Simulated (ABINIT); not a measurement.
## PbI2 (P-3m1): G0W0 with ABINIT, start to end

How does a plane-wave GW calculation on PbI2 (P-3m1) run from the first input to the gap?

Main program and level: ABINIT 10.8.3; PBE and many-body steps on it, plane waves.

### 1. Starting point

It takes space group P-3m1 (No. 164, trigonal). The conventional cell has a = 4.555 Å, b = 4.555 Å, c = 6.977 Å, α = 90.00°, β = 90.00°, γ = 120.00°. Nearest to Pb lie 6 I at 3.21 Å. Nearest to I lie 3 Pb at 3.21 Å. Farther neighbours and most contacts between anions are not listed.

Coordinates:

```cif
data_structure
_symmetry_space_group_name_H-M 'P-3m1'
_symmetry_Int_Tables_number 164
_cell_length_a 4.5550
_cell_length_b 4.5550
_cell_length_c 6.9770
_cell_angle_alpha 90.000
_cell_angle_beta 90.000
_cell_angle_gamma 120.000
_cell_volume 125.36
loop_
_atom_site_label
_atom_site_type_symbol
_atom_site_symmetry_multiplicity
_atom_site_Wyckoff_symbol
_atom_site_fract_x
_atom_site_fract_y
_atom_site_fract_z
_atom_site_occupancy
Pb1 Pb 1 a 0.00000 0.00000 0.00000 1
I1 I 2 d 0.33333 0.66667 0.26500 1
```

The cell and positions come from the Crystallography Open Database and are kept as given unless a step says otherwise. Spin-orbit coupling is left out unless a step names it.

### 2. Ground state

This step: ABINIT 10.8.3; DFT, PBE, plane waves, norm-conserving pseudopotentials.

The ground-state density comes first.

File run.abi:

```
acell 3*1.0 Angstrom
rprim 
  4.554999999978 0.000000000005 0.000000000000
  -2.277499999993 3.944745714217 0.000000000000
  0.000000000000 0.000000000000 6.977000000000
ntypat 2
znucl 82 53
natom 3
typat 1 2 2
xred 
  0.000000000000 0.000000000000 0.000000000000
  0.333333333333 0.666666666667 0.265000000000
  0.666666666667 0.333333333333 0.735000000000
pp_dirpath "pseudos"
pseudos "Pb.upf, I.upf"
ecut 34
ngkpt 6 6 4
nshiftk 1
shiftk 0 0 0
kptopt 1
chksymbreak 0
nband 41
occopt 1
tolvrs 1e-10
nstep 60
prtwf 0
optforces 0
optstress 0
indata_prefix "in"
outdata_prefix "out"
tmpdata_prefix "tmp"
```

Started as:

```sh
OMP_NUM_THREADS=1 mpirun -n 8 abinit run.abi > log
```

Numbers of over 12 decimals in the logs are rounded to 6 here.

Output:

```text
.Version 10.8.3 of ABINIT. v10.8.2 released Aug 2026.

 Symmetries : space group P-3 m 1 (#164); Bravais hP (primitive hexag.)
================================================================================
 Values of the parameters that define the memory need of the present run
     intxc =       0    ionmov =       0      iscf =       7    lmnmax =       8
     lnmax =       8     mgfft =      72  mpssoang =       4    mqgrid =    3461
     natom =       3  nloc_mem =       1    nspden =       1   nspinor =       1
    nsppol =       1      nsym =      12    n1xccc =    2501    ntypat =       2
    occopt =       1   xclevel =       2
-    mband =          41        mffmem =           1         mkmem =           3
       mpw =        8025          nfft =      165888          nkpt =          24
================================================================================
  Rough estimation (10% accuracy) of disk space for files :
================================================================================

--------------------------------------------------------------------------------
------------- Echo of variables that govern the present computation ------------
--------------------------------------------------------------------------------
 -outvars: echo values of preprocessed input variables --------
            acell      1.8897261259E+00  1.8897261259E+00  1.8897261259E+00 Bohr

      chksymbreak           0
             ecut      3.40000000E+01 Hartree
-          fftalg         312

              ixc     -101130
              kpt      0.00000000E+00  0.00000000E+00  0.00000000E+00
                       1.66666667E-01  0.00000000E+00  0.00000000E+00
                       3.33333333E-01  0.00000000E+00  0.00000000E+00
                       5.00000000E-01  0.00000000E+00  0.00000000E+00
                       1.66666667E-01  1.66666667E-01  0.00000000E+00
                       3.33333333E-01  1.66666667E-01  0.00000000E+00
                       3.33333333E-01  3.33333333E-01  0.00000000E+00
                       0.00000000E+00  0.00000000E+00  2.50000000E-01
                       1.66666667E-01  0.00000000E+00  2.50000000E-01
   [... 13 further rows ...]
                       3.33333333E-01  1.66666667E-01  5.00000000E-01
                       3.33333333E-01  3.33333333E-01  5.00000000E-01
         kptrlatt        6    0    0      0    6    0      0    0    4
          kptrlen      5.16462150E+01
P           mkmem           3
            natom           3
            nband          41
            ngfft          48      48      72
             nkpt          24
            nstep          60
             nsym          12
           ntypat           2
              occ      2.000000  2.000000  2.000000  2.000000  2.000000  2.000000
                       2.000000  2.000000  2.000000  2.000000  2.000000  2.000000
                       2.000000  2.000000  2.000000  2.000000  2.000000  2.000000
                       2.000000  2.000000  2.000000  2.000000  2.000000  2.000000
                       2.000000  2.000000  2.000000  2.000000  2.000000  2.000000
                       2.000000  2.000000  2.000000  2.000000  2.000000  2.000000
                       0.000000  0.000000  0.000000  0.000000  0.000000
        optforces           0
        optstress           0
            prtwf           0
            rprim      4.5550000000E+00  5.0000000000E-12  0.0000000000E+00
[...]
spgroup         164

           tolvrs      1.00000000E-10

             xred      0.0000000000E+00  0.0000000000E+00  0.0000000000E+00
[...]
znucl       82.00000   53.00000

================================================================================

 chkinp: Checking input parameters for consistency.

================================================================================
== DATASET  1 ==================================================================
-   mpi_nproc: 8, omp_nthreads: 1 (-1 if OMP is not activated)

--- !DatasetInfo
iteration_state: {dtset: 1, }
dimensions: {natom: 3, nkpt: 24, mband: 41, nsppol: 1, nspinor: 1, nspden: 1, mpw: 8025, }
cutoff_energies: {ecut:  34.0, pawecutdg:  -1.0, }
electrons: {nelect:   7.20000000E+01, charge:   0.00000000E+00, occopt:   1.00000000E+00, tsmear:   1.00000000E-02, }

 Real(R)+Recip(G) space primitive vectors, cartesian coordinates (Bohr,Bohr^-1):
 R(1)=  8.6077025  0.0000000  0.0000000  G(1)=  0.1161750  0.0670737  0.0000000
 R(2)= -4.3038513  7.4544890  0.0000000  G(2)=  0.0000000  0.1341474  0.0000000
 R(3)=  0.0000000  0.0000000 13.1846192  G(3)=  0.0000000  0.0000000  0.0758460
 Unit cell volume ucvol=  8.4600459E+02 bohr^3
 Angles (23,13,12)=  9.00000000E+01  9.00000000E+01  1.20000000E+02 degrees

 getcut: wavevector=  0.0000  0.0000  0.0000  ngfft=  48  48  72
         ecut(hartree)=     34.000   => boxcut(ratio)=   2.08046

--- Pseudopotential description ------------------------------------------------
- Pb Generated using ONCVPSP code by D. R. Hamann
- 82.00000  22.00000  220131                  znucl, zion, pspdat
12 -101130 3 -1 1692                          pspcod,pspxc,lmax,lloc,mmax
     nproj     2     2     2     1
  pspatm : epsatm=   27.21822286
         --- l  ekb(1:nproj) -->
[...]
3    9.337611
 pspatm: atomic psp has been read  and splines computed

- I Generated using ONCVPSP code by D. R. Hamann
- 53.00000  25.00000  220131                  znucl, zion, pspdat
12 -101130 3 -1 1188                          pspcod,pspxc,lmax,lloc,mmax
     nproj     2     2     2     2
  pspatm : epsatm=   25.72445091
         --- l  ekb(1:nproj) -->
[...]
pspatm: atomic psp has been read  and splines computed

   5.66403298E+03                                ecore*ucvol(ha*bohr**3)
--------------------------------------------------------------------------------

_setup2: Arith. and geom. avg. npw (full set) are    8011.590    8011.586

================================================================================

--- !BeginCycle
iteration_state: {dtset: 1, }
solver: {iscf: 7, nstep: 60, nline: 4, wfoptalg: 0, }
tolerances: {tolvrs: 1.00E-10, }

     iter   Etot(hartree)      deltaE(h)  residm     vres2
 ETOT  1  -833.00231856157    -8.330E+02 1.084E+00 4.338E+02
 ETOT  2  -834.90180338063    -1.899E+00 7.595E-03 1.570E+01
 ETOT  3  -834.90477335230    -2.970E-03 1.826E-03 1.889E+00
 ETOT  4  -834.90510769772    -3.343E-04 5.393E-04 7.456E-01
 ETOT  5  -834.90522644409    -1.187E-04 1.639E-04 5.056E-02
 ETOT  6  -834.90522750166    -1.058E-06 8.121E-05 1.116E-02
 ETOT  7  -834.90522780638    -3.047E-07 5.874E-05 1.444E-03
 ETOT  8  -834.90522786028    -5.390E-08 5.852E-05 1.659E-04
 ETOT  9  -834.90522786887    -8.591E-09 3.703E-05 1.415E-05
 ETOT 10  -834.90522786934    -4.632E-10 3.353E-05 2.709E-07
 ETOT 11  -834.90522786941    -7.185E-11 1.973E-05 3.194E-09
 ETOT 12  -834.90522786938     3.388E-11 1.704E-05 1.802E-10
 ETOT 13  -834.90522786941    -3.070E-11 9.652E-06 1.943E-11

 At SCF step   13       vres2   =  1.94E-11 < tolvrs=  1.00E-10 =>converged.

--- !ResultsGS
iteration_state: {dtset: 1, }
comment   : Summary of ground state results
lattice_vectors:
- [  8.6077025,   0.0000000,   0.0000000, ]
- [ -4.3038513,   7.4544890,   0.0000000, ]
- [  0.0000000,   0.0000000,  13.1846192, ]
lattice_lengths: [   8.60770,    8.60770,   13.18462, ]
lattice_angles: [ 90.000,  90.000, 120.000, ] # degrees, (23, 13, 12)
lattice_volume:   8.4600459E+02
convergence: {deltae: -3.070E-11, res2:  1.943E-11, residm:  9.652E-06, diffor:  0.000E+00, }
etotal    :  -8.34905228E+02
entropy   :   0.00000000E+00
fermie    :   1.45798531E-01
cartesian_stress_tensor: null
pressure_GPa: null
xred      :
- [  0.0000E+00,   0.0000E+00,   0.0000E+00, Pb]
- [  3.3333E-01,   6.6667E-01,   2.6500E-01,  I]
- [  6.6667E-01,   3.3333E-01,   7.3500E-01,  I]
cartesian_forces: null
force_length_stats: {min: null, max: null, mean: null, }

 Integrated electronic density in atomic spheres:
 ------------------------------------------------
 Atom  Sphere_radius  Integrated_density
[...]
2        2.00000         20.72750398
    3        2.00000         20.72750398
================================================================================

 ----iterations are completed or convergence reached----

 Mean square residual over all n,k,spin=   10.894E-09; max=  96.516E-07
 reduced coordinates (array xred) for    3 atoms
       0.000000000000      0.000000000000      0.000000000000
       0.333333333333      0.666666666667      0.265000000000
       0.666666666667      0.333333333333      0.735000000000
 rms dE/dt=  0.0000E+00; max dE/dt=  0.0000E+00; dE/dt below (all hartree)
    1       0.000000000000      0.000000000000      0.000000000000
    2       0.000000000000      0.000000000000      0.000000000000
    3       0.000000000000      0.000000000000      0.000000000000

 cartesian coordinates (angstrom) at end:
    1      0.000000     0.000000     0.000000
    2     -2.67e-12     2.629830     1.848905
    3      2.277500     1.314915     5.128095
 length scales=  1.889726125908  1.889726125908  1.889726125908 bohr
              =  1.000000000000  1.000000000000  1.000000000000 angstroms
 prteigrs : about to open file out_EIG
 Fermi (or HOMO) energy (hartree) =   0.14580   Average Vxc (hartree)=  -0.31568
 Eigenvalues (hartree) for nkpt=  24  k points:
 kpt#   1, nband= 41, wtk=  0.00694, kpt=  0.0000  0.0000  0.0000 (reduced coord)
  -6.29119   -6.29116   -4.96319   -4.33282   -4.33278   -4.33273   -4.33273   -4.33269
  -4.33269   -2.82048   -2.82039   -2.82039   -1.46200   -1.46197   -1.46197   -1.46101
  -1.46101   -1.46050   -1.46050   -1.45974   -1.45942   -1.45942   -0.44660   -0.44660
  -0.44607   -0.44579   -0.44579   -0.30393   -0.27673   -0.10752    0.10351    0.10819
   0.10819    0.11148    0.11148    0.11960    0.23688    0.26993    0.26993    0.38184
   0.42292
 prteigrs : prtvol=0 or 1, do not print more k-points.

--- !EnergyTerms
iteration_state     : {dtset: 1, }
comment             : Components of total free energy in Hartree
kinetic             :  2.68710000128327E+02
hartree             :  3.12403823577432E+02
xc                  : -1.13202784043241E+02
Ewald energy        : -3.64183929011416E+02
psp_core            :  6.69503811814990E+00
local_psp           : -9.46646665652706E+02
non_local_psp       :  1.31928901404709E+00
total_energy        : -8.34905227869407E+02
total_energy_eV     : -2.27189286343432E+04
band_energy         : -1.37959483645716E+02

== END DATASET(S) ==============================================================
================================================================================

 -outvars: echo values of variables after computation  --------
           etotal     -8.3490522787E+02
            nband          41
             nkpt          24
          spgroup         164
 [... the other variables as echoed above ...]

 Calculation completed.
```

Wall time 55 s (8 MPI ranks of Arm Neoverse V2, shared host); peak memory 0.99 GiB.

This step gave:

| Item | Value |
| --- | --- |
| total energy | -22718.9286 eV |
| gap | 2.233 eV |
| k of the valence top | 0, 0, 0.5 |
| k of the conduction bottom | 0, 0, 0.5 |
| least direct gap | 2.233 eV |

The gap is direct, at (0.000, 0.000, 0.500).

(Continued in part 2 of 3.)

[Paths, hosts, dates, memory and timing lines, banners, echoed tables and standing remarks are left out of the program output.]

[Logs are printed without paths, hosts, clocks, repeated set-up lines and the standing remarks that a program may print on its own settings, such as how far it seeks lower states.]

[Runs of the session that timed out or met a known fault of the program may be left out.]

[Hosts, paths, dates, database ids (printed as entryN), source tags and the programs' standing remarks are cut or masked in the printed files.]

[G0W0 gaps are taken among the corrected bands and points alone; a level outside them can change the order at an edge.]

[Where the unnamed code stands beside ABINIT at settings called matched, ABINIT's density can come from a denser mesh and the files from another edition; pairs whose starting gaps differed by over 0.03 eV were left out, so agreement reads better than it is.]
